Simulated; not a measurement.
# Charge state +1 of Cl_F in ZnF2 (P4_2/mnm), part 2 of 2

One charge state (+1) of a substitutional impurity in ZnF2 (P4_2/mnm), run in a cell of 72 host atoms with 1 F taken out and 1 Cl put in.

Plane-wave PAW DFT, PBEsol and r2SCAN; relaxation and single points of a defect supercell at fixed charge in a uniform background.

So far: The structure; Relaxation, PBEsol.

## (3) Single point on the relaxed structure

Level of this step: plane-wave PAW DFT, PBEsol; single point of a charged defect supercell on the structure relaxed with PBEsol.

The relaxed structure is kept and the sampling changed to a 2×2×2 shifted mesh. This run also reports how far each state near the gap is spread, and the spin density at the nuclei.

The sampling is now a 2×2×2 shifted mesh.

The input, qp1_M1.point/input.yaml:

```yaml
crystal:
  checkpoint: "../qp1_M1.relax.run"
  host: checkpoint
total_charge: 1
basis:
  ecutwfc: 420
  xc_grid: 2
hamiltonian:
  xc: pbesol
kpoints:
  mp_grid: { grid: [2, 2, 2], shift: [0.5, 0.5, 0.5] }
magnetization:
  spin_polarized: true
  initial_magnetization: 1
  spin_locking: { lock_magnetization: hard }
scf:
  occupations: { method: fermi_dirac, width: 0.01 }
  max_iter: 100
output:
  forces: true
  eigenvalues: true
  charged_corrections:
    epsilon: [2.57, 2.57, 2.68]
    static_epsilon: [8.79, 8.79, 6.75]
    defect_position: [0.401918, 0.598082, 0.5]
  eigenstates: { localisation: true }
  populations: true
  efg: {}
checkpoint:
  read: "../qp1_M1.relax.run"
  write: "../qp1_M1.point.run"
  compress: false
  write_wavefunctions: false
  write_every: 100000
```

Launch:

```console
> dft run input.yaml --threads 4 --pin off --max-ram 7536MiB --backend cpu --events-out ev --progress --plain --runs-dir out
```

Numbers of over 12 decimals in the logs are rounded to 6 here.

The log of the run:

```text
[...]
crystal.checkpoint: the structure is that of <dir>, a `relax` run, at its step 6: its result, under pbesol at a charge of 1 e; 72 atoms read, 0 with a starting moment; crystal.structure_sha256 for this input is
[...]
Crystal: 72 atoms, lattice volume = 835.407 Å³
Basis set: ecut = 420 eV, 16327 PW (Γ), exchange–correlation on 128×128×128 points (8 copies of the dense FFT grid, shifted against one another)
Bands: 384, of which v1, the nominal top of the filled ones, is band 312 counted from 1 (311 counted from 0)
Symmetry: 1 space group operations
[...]
k-points: 4 of 8 (time reversal used)
[...]
Stability of the state it starts from, as read at its close in the collinear treatment: not read negative (Ritz values of 1 − χ₀K, real part plus size of imaginary part, from 0.99 to 1.0, by its mixing steps under no symmetry); [...]
Starting moments: Σ|m| = 1 μB on 72 of 72 sites; this step starts from the density that it was given
[...]
iter 1 solved again at ethr=1.18e-5 eV; its pass at ethr=3.10e-3 eV (dr2=7.36e-2 eV) is discarded
SCF iter   1: F=—  HF=-117458.452495 eV  |F-HF|=—  |Δ(HF+E_count)|=         —  Δρ=2.54e-3 (↑3.37e-5 ↓2.54e-3)  dr2=7.41e-2  dr2_m=1.24e-2  M=1.000 μB ∫|m|=1.086 μB  β_m=0.30  ethr=1.18e-5  ⟨swp⟩=5.0  Hψ=18889  notcnv=0
[...]
spin=Collinear: Kerker preconditioning applied to the charge; magnetization (m = ρ↑ − ρ↓) channel mixes plain (no charge-response kernel on spin).
SCF iter   2: F=—  HF=-117458.447520 eV  |F-HF|=—  |Δ(HF+E_count)|=   4.98e-3  Δρ=7.73e-4 (↑2.87e-4 ↓7.73e-4)  dr2=8.02e-3  dr2_m=1.41e-3  M=1.000 μB ∫|m|=1.083 μB  β_m=0.32  ethr=1.18e-5  ⟨swp⟩=2.2  Hψ=3632  notcnv=0
[...]
SCF iter  14: F=-117458.446343 eV  HF=-117458.446343 eV  |F-HF|=1.48e-9  |Δ(HF+E_count)|=   2.02e-9  Δρ=3.30e-7 (↑2.97e-7 ↓3.30e-7)  dr2=3.16e-9  dr2_m=2.15e-10  M=1.000 μB ∫|m|=1.081 μB  ethr=2.86e-12  ⟨swp⟩=3.0  Hψ=6640  notcnv=0
SCF 1 converged in 14 iterations: F = -117458.446343 eV  dr2 = 3.16e-9
[...]
SCF converged after 14 iterations
[...]
Magnetization: 1.0000 μB (312.0000 up, 311.0000 down)
Absolute magnetization: 1.0825 μB (∫|ρ↑−ρ↓|, with the PAW one-centre terms)
[...]
Per-site moments (μB) at R_I (Å): [(0.013568, 0.836052), (0.00963458, 0.830067), (0.00541578, 0.833157), [... 69 left out ...]
Free energy (F): -117458.446343 eV
[...]
Internal energy: -117458.440136 eV  (E = F + TS)
E sigma→0 (E₀):  -117458.443239 eV
Entropy (-TS):   -0.006207 eV (-0.086 meV/atom)
Fermi energy:    3.688791 (↑ 5.777546, ↓ 3.687567) eV
[...]
--- Forces (eV/Å), atoms counted from 1 ---
  atom   1  Zn     0.00242254     0.00615535     0.00405281
  atom   2  Zn    -0.00092077     0.00533463     0.00018542
  [... 6 atoms left out ...]
  atom   9  F     -0.01944818    -0.01836099    -0.00613647
  [... 5 atoms left out ...]
  atom  15  F     -0.01001877    -0.01483760    -0.02083994
  [... 9 atoms left out ...]
  atom  25  Zn     0.00945827    -0.00701576    -0.00308309
  [... 2 atoms left out ...]
  atom  28  Cl    -0.00434828     0.00715806     0.00161714
  [... 4 atoms left out ...]
  atom  33  F      0.01177670     0.01532306     0.01988326
  [... 14 atoms left out ...]
  atom  48  F     -0.00974304     0.01017233     0.00135172
  [... 13 atoms left out ...]
  atom  62  Zn     0.01793291    -0.00374127     0.02482565
  [... 2 atoms left out ...]
  atom  65  F      0.01350998     0.01033366     0.02088728
  [... 2 atoms left out ...]
  atom  68  Zn    -0.00010245    -0.01516978    -0.02730618
  [... 2 atoms left out ...]
  atom  71  F      0.01653833     0.01864579     0.00748977
  [... 1 atom left out ...]
  max |Σ_I F_I| component: 5.53e-6 eV/Å
--- PAW observables at the nuclei: V_zz in 10²¹ V/m², potentials from the cell's mean, atoms counted from 1 ---
  [... 16 lines on atoms farther from the defect left out ...]
  atom   9  F  V_zz =    -9.585365   η = 0.4743   by run symmetry: allowed
            electrostatic potential = -737.084970 V   contact ρ = 3109.906241 e/Å³   contact ρ_s (e/Å³): all electrons +0.004098, valence +0.033258
  [... 10 lines on atoms farther from the defect left out ...]
  atom  15  F  V_zz =    -9.593213   η = 0.4766   by run symmetry: allowed
[...]
atom  25  Zn V_zz =    -1.289753   η = 0.1005   by run symmetry: allowed
[...]
atom  28  Cl V_zz =   +19.431759   η = 0.8474   by run symmetry: allowed
[...]
atom  33  F  V_zz =    -9.622801   η = 0.3807   by run symmetry: allowed
[...]
atom  48  F  V_zz =   -10.089714   η = 0.4039   by run symmetry: allowed
[...]
atom  62  Zn V_zz =    +1.611716   η = 0.3335   by run symmetry: allowed
[...]
atom  65  F  V_zz =    -9.592251   η = 0.4776   by run symmetry: allowed
[...]
atom  68  Zn V_zz =    +1.624918   η = 0.3365   by run symmetry: allowed
[...]
atom  71  F  V_zz =    -9.576954   η = 0.4741   by run symmetry: allowed
[...]
F Makov-Payne    = n/a  (the rows are of the electrons' constant alone; dft place-levels tells what screens the charge)
[...]
--- Band table (eV; the first three rows and the last of 8) ---
[...]
[... further k-points left out ...]
--- Löwdin populations: 72 sites ---
  site symbol       q [e]    m [muB]
     0     Zn     10.4488     0.0119
     1     Zn     10.4503     0.0084
  [... 6 atoms left out ...]
     8      F      7.6943     0.0159
  [... 5 atoms left out ...]
    14      F      7.6942     0.0165
  [... 9 atoms left out ...]
    24     Zn     10.4254     0.0621
  [... 2 atoms left out ...]
    27     Cl      7.4147     0.1695
  [... 4 atoms left out ...]
    32      F      7.6897     0.0246
  [... 14 atoms left out ...]
    47      F      7.6829     0.0356
  [... 13 atoms left out ...]
    61     Zn     10.4564     0.0301
  [... 2 atoms left out ...]
    64      F      7.6943     0.0163
  [... 2 atoms left out ...]
    67     Zn     10.4566     0.0298
  [... 2 atoms left out ...]
    70      F      7.6946     0.0155
  [... 1 atom left out ...]
  spilling = 0.004982 (of n_electrons = 623.000000)
```

Run time: 6 min. Hardware: 4 threads of Arm Neoverse V1, shared host; peak memory 6 GiB.

The column dr2 measures how far the density is from self-consistency, as an energy; F and HF (Harris–Foulkes) agree once it is small.

Under PBEsol at a 2×2×2 shifted mesh the largest force component on this structure is 0.04 eV/Å.

States next to the filling edge at the first k-point, on the run's own zero (eigenstates.tsv). The participation number counts the atoms that a state is spread over, of 72; bands count from 0.

| spin | band | energy (eV) | occupation | participation | largest share on | share |
| --- | --- | --- | --- | --- | --- | --- |
| down | 305 | 3.465 | 1.00 | 39.6 | Cl28 | 0.07 |
| down | 306 | 3.504 | 1.00 | 50.0 | Cl28 | 0.08 |
| down | 307 | 3.558 | 1.00 | 36.5 | Zn49 | 0.06 |
| down | 308 | 3.596 | 1.00 | 41.1 | Cl28 | 0.08 |
| down | 309 | 3.617 | 1.00 | 56.9 | Zn56 | 0.03 |
| down | 310 | 3.669 | 0.86 | 34.3 | Zn1 | 0.05 |
| down | 311 | 3.757 | 0.00 | 20.5 | Cl28 | 0.16 |
| down | 312 | 7.906 | 0.00 | 69.4 | Zn7 | 0.02 |
| down | 313 | 9.222 | 0.00 | 47.8 | Zn56 | 0.05 |
| down | 314 | 9.244 | 0.00 | 48.4 | Zn32 | 0.04 |
| down | 315 | 9.334 | 0.00 | 65.4 | Zn2 | 0.03 |
| up | 306 | 3.469 | 1.00 | 54.3 | Cl28 | 0.06 |
| up | 307 | 3.527 | 1.00 | 37.7 | Zn37 | 0.05 |
| up | 308 | 3.563 | 1.00 | 45.1 | Cl28 | 0.05 |
| up | 309 | 3.590 | 1.00 | 53.7 | Zn56 | 0.04 |
| up | 310 | 3.636 | 1.00 | 54.5 | Cl28 | 0.05 |
| up | 311 | 3.656 | 1.00 | 44.1 | Cl28 | 0.07 |
| up | 312 | 7.901 | 0.00 | 69.4 | Zn7 | 0.02 |
| up | 313 | 9.213 | 0.00 | 47.1 | Zn56 | 0.05 |
| up | 314 | 9.234 | 0.00 | 47.3 | Zn32 | 0.04 |
| up | 315 | 9.327 | 0.00 | 65.5 | Zn2 | 0.03 |
| up | 316 | 10.084 | 0.00 | 66.5 | Zn7 | 0.02 |

Löwdin populations of the atoms near the centre, and their excess over far atoms of the same element, which can also hold differences between inequivalent host sites (the log counts sites from 0):

| atom | distance from the centre (Å) | electrons | excess |
| --- | --- | --- | --- |
| Cl28 | 0.06 | 7.415 | - |
| Zn68 | 2.23 | 10.457 | 0.008 |
| Zn62 | 2.23 | 10.456 | 0.008 |
| Zn25 | 2.30 | 10.425 | -0.023 |
| F48 | 2.69 | 7.683 | -0.015 |
| F71 | 2.94 | 7.695 | -0.003 |
| F15 | 2.94 | 7.694 | -0.003 |
| F65 | 2.94 | 7.694 | -0.003 |

The largest moments in the atoms' spheres: Cl28 0.12, Zn25 0.07, Zn62 0.04, Zn68 0.04, F48 0.03, Zn43 0.03 μB.

Isotropic hyperfine couplings from the contact spin densities (Fermi contact term with core polarisation, no dipolar part), the largest:

| atom | isotope | distance from the centre (Å) | contact spin density (e/Å³) | A (MHz) |
| --- | --- | --- | --- | --- |
| F48 | 19F | 2.69 | 0.0207 | 12.9 |
| F30 | 19F | 4.19 | 0.0133 | 8.3 |
| Zn25 | 67Zn | 2.30 | -0.176 | -7.3 |
| F33 | 19F | 2.96 | 0.0107 | 6.7 |
| F29 | 19F | 2.97 | 0.0107 | 6.7 |
| Zn62 | 67Zn | 2.23 | -0.155 | -6.5 |
| Zn68 | 67Zn | 2.23 | -0.154 | -6.4 |
| F35 | 19F | 2.97 | 0.0102 | 6.3 |
| F27 | 19F | 2.97 | 0.00989 | 6.2 |
| F42 | 19F | 4.16 | 0.00697 | 4.3 |

## (4) Levels and charges at this geometry, r2SCAN

r2SCAN on the same structure is run to see how far the result rests on the functional, though not on the errors that semilocal functionals share; the sampling changes too, to one point at (¼, ¼, ¼), so differences hold both changes. This run also reports how far each state near the gap is spread, and the spin density at the nuclei.

The sampling is now one point at (¼, ¼, ¼).

qp1_M1.r2scan/input.yaml, as its differences from qp1_M1.point/input.yaml of step 3:

```diff
@@ -5,8 +5,8 @@
 basis:
-  ecutwfc: 420
+  ecutwfc: 500
   xc_grid: 2
 hamiltonian:
-  xc: pbesol
+  xc: r2scan
 kpoints:
-  mp_grid: { grid: [2, 2, 2], shift: [0.5, 0.5, 0.5] }
+  mp_grid: { grid: [1, 1, 1], shift: [0.25, 0.25, 0.25] }
 magnetization:
@@ -29,4 +29,3 @@
 checkpoint:
-  read: "../qp1_M1.relax.run"
-  write: "../qp1_M1.point.run"
+  write: "../qp1_M1.r2scan.run"
   compress: false
```

The log of the run:

```text
[...]
Warning: This run holds its total moment fixed (magnetization.spin_locking.lock_magnetization: hard) and mixes its density by anderson or broyden (scf.mixing.algorithm, typed or taken by auto). [...]
[...]
Crystal: 72 atoms, lattice volume = 835.407 Å³
Basis set: ecut = 500 eV, 21215 PW (Γ), exchange–correlation on 144×144×144 points (8 copies of the dense FFT grid, shifted against one another)
Bands: 384, of which v1, the nominal top of the filled ones, is band 312 counted from 1 (311 counted from 0)
Symmetry: 1 space group operations
[...]
k-points: 1
[...]
Starting moments: Σ|m| = 1 μB on 72 of 72 sites
[...]
atom  71  F  V_zz =    -8.848148   η = 0.4748   by run symmetry: allowed
[...]
--- Band table (eV) ---
[...]
--- Löwdin populations: 72 sites ---
  site symbol       q [e]    m [muB]
     0     Zn     10.4070     0.0070
     1     Zn     10.4085     0.0039
[...]
8      F      7.7260     0.0144
[...]
14      F      7.7247     0.0167
[...]
24     Zn     10.3719     0.0708
[...]
27     Cl      7.4325     0.1915
[...]
32      F      7.7195     0.0254
[...]
47      F      7.7098     0.0406
  [... 13 atoms left out ...]
    61     Zn     10.4079     0.0327
  [... 2 atoms left out ...]
    64      F      7.7248     0.0165
  [... 2 atoms left out ...]
    67     Zn     10.4082     0.0324
  [... 2 atoms left out ...]
    70      F      7.7263     0.0139
  [... 1 atom left out ...]
  spilling = 0.004394 (of n_electrons = 623.000000)
[key lines of the parts left out:]
SCF converged after 20 iterations
Magnetization: 1.0000 μB (312.0000 up, 311.0000 down)
Free energy (F): -119009.190243 eV
Fermi energy:    3.331585 (↑ 5.799191, ↓ 3.331258) eV
```

Run time: 3 min. Hardware: 4 threads; peak memory 4.2 GiB; 12 min of CPU time.

Under r2SCAN at one point at (¼, ¼, ¼) the largest force component on this structure is 0.10 eV/Å.

Under r2SCAN at one point at (¼, ¼, ¼), the highest filled state is spin down, spread over 33 of 72 atoms, and the lowest empty one, 0.07 eV above it, is spin down, spread over 20 of 72 atoms.

The largest moments in the atoms' spheres: Cl28 0.14, Zn25 0.09, F48 0.04, Zn62 0.04, Zn68 0.04, Zn43 0.04 μB.

Contact couplings A = (2/3) μ0 ge μB gN μN ρs / (2S h), for each element's most abundant magnetic isotope:

| atom | isotope | distance from the centre (Å) | contact spin density (e/Å³) | A (MHz) |
| --- | --- | --- | --- | --- |
| F48 | 19F | 2.69 | 0.0536 | 33.4 |
| F30 | 19F | 4.19 | 0.0412 | 25.7 |
| F29 | 19F | 2.97 | 0.0315 | 19.7 |
| F33 | 19F | 2.96 | 0.0315 | 19.6 |
| Cl28 | 35Cl | 0.06 | 0.290 | 18.9 |

From the caveats of place-levels on the PBEsol run of this state at a 2×2×2 shifted mesh, each cut to its opening words:

- charge +1 (1 μB): it parts from the run at its places by a charge that spreads by about 2.6 Å along one vector (1.6 Å or more is wide), by its potential at epsilon [2.57, 2.57, [...]
- charge +1 (1 μB): a band-filling correction moves a carrier to the host's band edge, which changes its energy by -0.073 eV
- charge +1 (1 μB): its alignment with the host at atomic sites is doubtful: the mean over the far sites moves by +0.0657 eV from their farther parts to their nearer, more than [...]
- charge +1 (1 μB): its displacements don't fall off away from the defect: farther atoms stand 0.047 Å off the host's places

## (5) Summary of results

| Quantity | Value |
| --- | --- |
| charge | +1 |
| total moment | 1.00 μB, locked in the input |
| energy gained in the first finished relaxation of this state as set up | 1.84 eV, from the randomly displaced start |
| largest displacement from the ideal sites (PBEsol) | 0.27 Å |
| neighbours of Cl28 (PBEsol) | Zn 2.24, Zn 2.27, Zn 2.27, F 2.75, F 2.92, F 2.92, F 2.92, F 2.92, F 2.97, F 2.97, F 2.98, F 2.98 Å |
| move of Cl28 off its site | 0.06 Å |
| states at the filling edge (PBEsol, 2×2×2 shifted mesh) | filled in part |
| largest moment in an atom's sphere (PBEsol, 2×2×2 shifted mesh) | 0.12 μB on Cl28 |
| highest filled state at the first k-point (r2SCAN, one point at (¼, ¼, ¼)) | spin down, spread over 33 of 72 atoms |
| lowest empty state at the first k-point (r2SCAN, one point at (¼, ¼, ¼)) | 0.07 eV above it, spin down, spread over 20 of 72 atoms |
| largest moment in an atom's sphere (r2SCAN, one point at (¼, ¼, ¼)) | 0.14 μB on Cl28 |

What this shows: At charge +1 the cell relaxes by 1.84 eV from its start (a figure that depends in part on that start) in its first finished relaxation; after the last one (PBEsol) atoms stand up to 0.27 Å from the ideal sites; at the first k-point (r2SCAN, one point at (¼, ¼, ¼)) the highest filled state is spread over 33 of 72 atoms and the lowest empty one lies 0.07 eV above it. place-levels (PBEsol) holds charge +1 at 1 μB, and puts (+1/0) at 0.00 eV (with band filling) above the valence top, with a gap of 3.45 eV. The energy fell by 1.843 eV from the randomly displaced start; against the sites as typed, Zn25 ends farthest off, by 0.27 Å, once the mean shift is taken out. Against a neutral run at the same places, place-levels reads the difference in charge as wide (2.63 Å where it is widest against the cell, wide from 1.63 Å); the carrier so read can be that of either run. Under PBEsol at a 2×2×2 shifted mesh, some levels at the filling edge are filled in part, under a smearing of 0.01 eV. Under PBEsol at a 2×2×2 shifted mesh, the place-levels run that reads this state adds a band-filling term of -0.07 eV, which it does where it finds carriers beyond a band edge of the host. Under PBEsol the spin or a carrier reads as spread out; as far as it is, those hyperfine couplings shrink as the cell grows and aren't those of a centre alone. Under r2SCAN at one point at (¼, ¼, ¼), the place-levels run that reads this state adds a band-filling term of -0.04 eV, which it does where it finds carriers beyond a band edge of the host. Under r2SCAN the spin or a carrier reads as spread out; as far as it is, those hyperfine couplings shrink as the cell grows and aren't those of a centre alone. What this leaves open (PBEsol results): PBEsol makes the gap too small and tends to spread out bound carriers.

[Logs are printed without paths, hosts, clocks, repeated set-up lines and the standing remarks that a program may print on its own settings, such as how far it seeks lower states.]

[Hosts, paths, dates, database ids (printed as entryN), source tags and the programs' standing remarks are cut or masked in the printed files.]

[A defect's name tells the site on which it was built; relaxed atoms can leave that site.]

[For some hosts the program warned that the k-mesh of the response run may be too coarse for force constants and the static dielectric constant; such warnings are not shown here.]
